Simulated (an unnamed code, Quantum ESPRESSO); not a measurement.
# Shrinkage of the a and c axes of hcp magnesium under hydrostatic pressure, from its elastic constants

## Problem

When a magnesium polycrystal is put under hydrostatic pressure, for instance in isostatic pressing, each grain tries to shrink by its own amounts along its own axes. If the hexagonal crystal is softer along one axis than along the other, neighbouring grains of different orientation no longer fit, and stresses build up at their boundaries. The elastic constants of the single crystal tell how large this misfit is.

The table gives computed constants for the hexagonal close-packed phase, with $c$ along direction 3. The starting structure for the calculations came from the Crystallography Open Database.

| quantity | symbol | value | unit | origin |
| --- | --- | --- | --- | --- |
| elastic constant C₁₁, ions relaxed, 0 K | $C_{11}$ | 66.29 | GPa | computed [1] |
| elastic constant C₁₂, ions relaxed, 0 K | $C_{12}$ | 25.39 | GPa | computed [1] |
| elastic constant C₁₃, ions relaxed, 0 K | $C_{13}$ | 21.28 | GPa | computed [1] |
| elastic constant C₃₃, ions relaxed, 0 K | $C_{33}$ | 68.72 | GPa | computed [1] |
| elastic constant C₄₄, ions relaxed, 0 K | $C_{44}$ | 18.21 | GPa | computed [1] |
| hydrostatic pressure | $P$ | 1 | GPa | chosen condition |

[1] Computed: unnamed code, DFT PBEsol, scalar-relativistic, plane waves, PAW.

1. Reduce Hooke's law to the case of hydrostatic pressure and find the linear compressibilities $\beta_a$ and $\beta_c$.
2. By how much does each axis shrink at the pressure in the table, and what bulk modulus follows?
3. In which direction does $c/a$ move, and which combination of constants decides it?
4. The compressibilities can also be found without elastic constants, by relaxing the cell shape at two fixed volumes. Compare the two routes and account for any difference.

## Hooke's law without shear

With tension counted positive, hydrostatic pressure means $\sigma_1=\sigma_2=\sigma_3=-P$ and no shear stress. The constant $C_{44}$ therefore plays no part. The crystal responds alike in all directions of the basal plane, so $\varepsilon_1=\varepsilon_2$. For small strains, with the constants held at their zero-pressure values, two equations remain:

$$(C_{11}+C_{12})\,\varepsilon_1+C_{13}\,\varepsilon_3=-P,\qquad 2C_{13}\,\varepsilon_1+C_{33}\,\varepsilon_3=-P.$$

Defining $\beta_a=-\varepsilon_1/P$ and $\beta_c=-\varepsilon_3/P$ and solving gives

$$\beta_a=\frac{C_{33}-C_{13}}{D},\qquad \beta_c=\frac{C_{11}+C_{12}-2C_{13}}{D},$$

$$D=(C_{11}+C_{12})\,C_{33}-2C_{13}^2 .$$

As a check, setting $C_{33}=C_{11}$ and $C_{13}=C_{12}$, as in a cubic crystal, makes both compressibilities equal to $1/(C_{11}+2C_{12})$.

## Shrinkage of the axes

The determinant is

$$D=(66.29+25.39)\times 68.72-2\times 21.28^2=5395\ \text{GPa}^2 .$$

The factor $10^3$ below converts 1/GPa to 1/TPa:

$$\beta_a=\frac{68.72-21.28}{5395}\times10^3=8.79\ \text{TPa}^{-1},$$

$$\beta_c=\frac{66.29+25.39-2\times21.28}{5395}\times10^3=9.10\ \text{TPa}^{-1}.$$

At 1 GPa the linear law thus shortens $a$ by 0.879 % and $c$ by 0.910 %.

The relative loss of volume per unit pressure is $2\beta_a+\beta_c$, and its inverse is the Reuss bulk modulus:

$$K_R=\frac{10^3}{2\times8.79+9.10}=37.5\ \text{GPa}.$$

These are initial slopes for a static lattice. The bulk modulus of a metal typically rises by about 4 GPa per GPa of pressure, so the true shrinkage at 1 GPa should be some 5 % smaller than the linear law says. Thermal softening at room temperature works the other way, by a few per cent.

## Direction of the axial ratio

Since $\ln(c/a)=\ln c-\ln a$,

$$\frac{d\ln(c/a)}{dP}=\beta_a-\beta_c=\frac{(C_{33}+C_{13})-(C_{11}+C_{12})}{D}.$$

At 1 GPa,

$$\frac{\Delta(c/a)}{c/a}=100\,\%\times(8.79-9.10)\times10^{-3}\times1=-0.031\,\% .$$

The ratio falls, but only just. The sign rests on $C_{33}+C_{13}$ being smaller than $C_{11}+C_{12}$, by only about 1.7 GPa in some 90 GPa. An error that scales all four constants by the same factor leaves the sign alone, whereas an error of 2 GPa in $C_{33}$ alone, about 3 %, could reverse it. Errors of several per cent are usual for elastic constants at this level of theory.

The extrapolation to 1 GPa is also less safe for $c/a$ than for the axes themselves. The constants rise by several GPa over that range, and a slight imbalance between their rises would alter so small a difference noticeably.

## Comparison with relaxed cells

The reference is another calculation, not a measurement. It uses the same functional, PBEsol, with a different program and different pseudopotentials. The compressibilities come from the change of $\ln a$ and $\ln c$ between two relaxed cells, divided by the change of pressure.

| quantity | estimate | reference | unit | estimate less reference |
| --- | --- | --- | --- | --- |
| compressibility along a, against cells relaxed at volumes 1.5 % below and above equilibrium (change of ln a over change of pressure) | 8.79 | 8.72 (a) | 1/TPa | +0.070 (+0.8 %) |
| compressibility along c, against cells relaxed at volumes 1.5 % below and above equilibrium (change of ln c over change of pressure) | 9.10 | 9.01 (a) | 1/TPa | +0.090 (+1.0 %) |

(a) Full calculation: Quantum ESPRESSO 7.5, DFT PBEsol, scalar-relativistic, plane waves, GBRV ultrasoft pseudopotentials.

Both estimates are high by about 1 %. The volumes at which the runs were made offer one possible reason.

The runs behind the computed values (settings):

| task | program | k mesh | cutoff | occupations | volume an atom (Å³) |
| --- | --- | --- | --- | --- | --- |
| elastic | unnamed code | 27×27×16 | 420 eV | methfessel-paxton 0.25 eV | 22.509 |
| single point | Quantum ESPRESSO | 16×16×8 | 45 Ry | mv 0.02 Ry | 22.102 |
| single point | Quantum ESPRESSO | 16×16×8 | 45 Ry | mv 0.02 Ry | 22.775 |

The two reference cells lie evenly about the equilibrium volume of their own method, while the elastic constants belong to 22.509 Å³ per atom, about 0.3 % more than the mean of those two cells. A bulk modulus that rises by about 4 GPa per GPa falls by about 4 % for each per cent of added volume. On volume alone, the larger cell should therefore be about 1 % more compressible, which has the sign and size of the miss. This does not settle the cause, because the relaxed cells of the two methods also differ in shape: the one used for the elastic constants is longer along $c$ but slightly shorter along $a$, so that its $c/a$ is about 0.6 % higher. Differences of pseudopotential and k mesh may also count at the level of 1 %. The finite spacing of the reference cells matters much less, because in a symmetric difference the first-order change of stiffness cancels.

The reference gives $\beta_a-\beta_c=8.72-9.01=-0.29$ TPa⁻¹, against $-0.31$ TPa⁻¹ from the elastic constants. The small fall of $c/a$ thus survives the change of program, pseudopotential and route. Because the functional is shared, this does not establish the sign for real magnesium.

## What the near-equality says about magnesium

Hexagonal symmetry does not require the two axes to be equally compressible. In zinc, whose axial ratio is well above the ideal value for packed spheres, $c$ is much the softer axis. Magnesium lies close to the ideal ratio, so each atom has six neighbours in its own basal plane and six in the adjacent planes at nearly the same distance. Its bonding, by nearly free electrons, has little preference for direction. It is therefore plausible that pressure shortens both sets of distances almost alike.

For the polycrystal, the misfit at 1 GPa between a grain's $c$ axis and a neighbour's $a$ axis is about 0.03 %. Multiplied by a stiffness of some tens of GPa, this gives boundary stresses of order 10 MPa, about one per cent of the applied pressure.

Wall times in the study that this comes from, which may hold more runs than are used here (PBEsol, Mg, 2 atoms), on shared hosts:

| program | run | k-mesh | cutoff | hardware | runs | wall time |
| --- | --- | --- | --- | --- | --- | --- |
| unnamed code | cell relaxation | 27×27×16 | 420 eV | 4 threads of Arm Neoverse V1 | 1 | 18 s |
| unnamed code | cell relaxation (altered settings) | 27×27×16 | 420 eV | 4 threads of Arm Neoverse V1 | 1 | 9.5 s |
| unnamed code | elastic constants | 27×27×16 | 420 eV | 4 threads of Arm Neoverse V1 | 1 | 3.7 min |
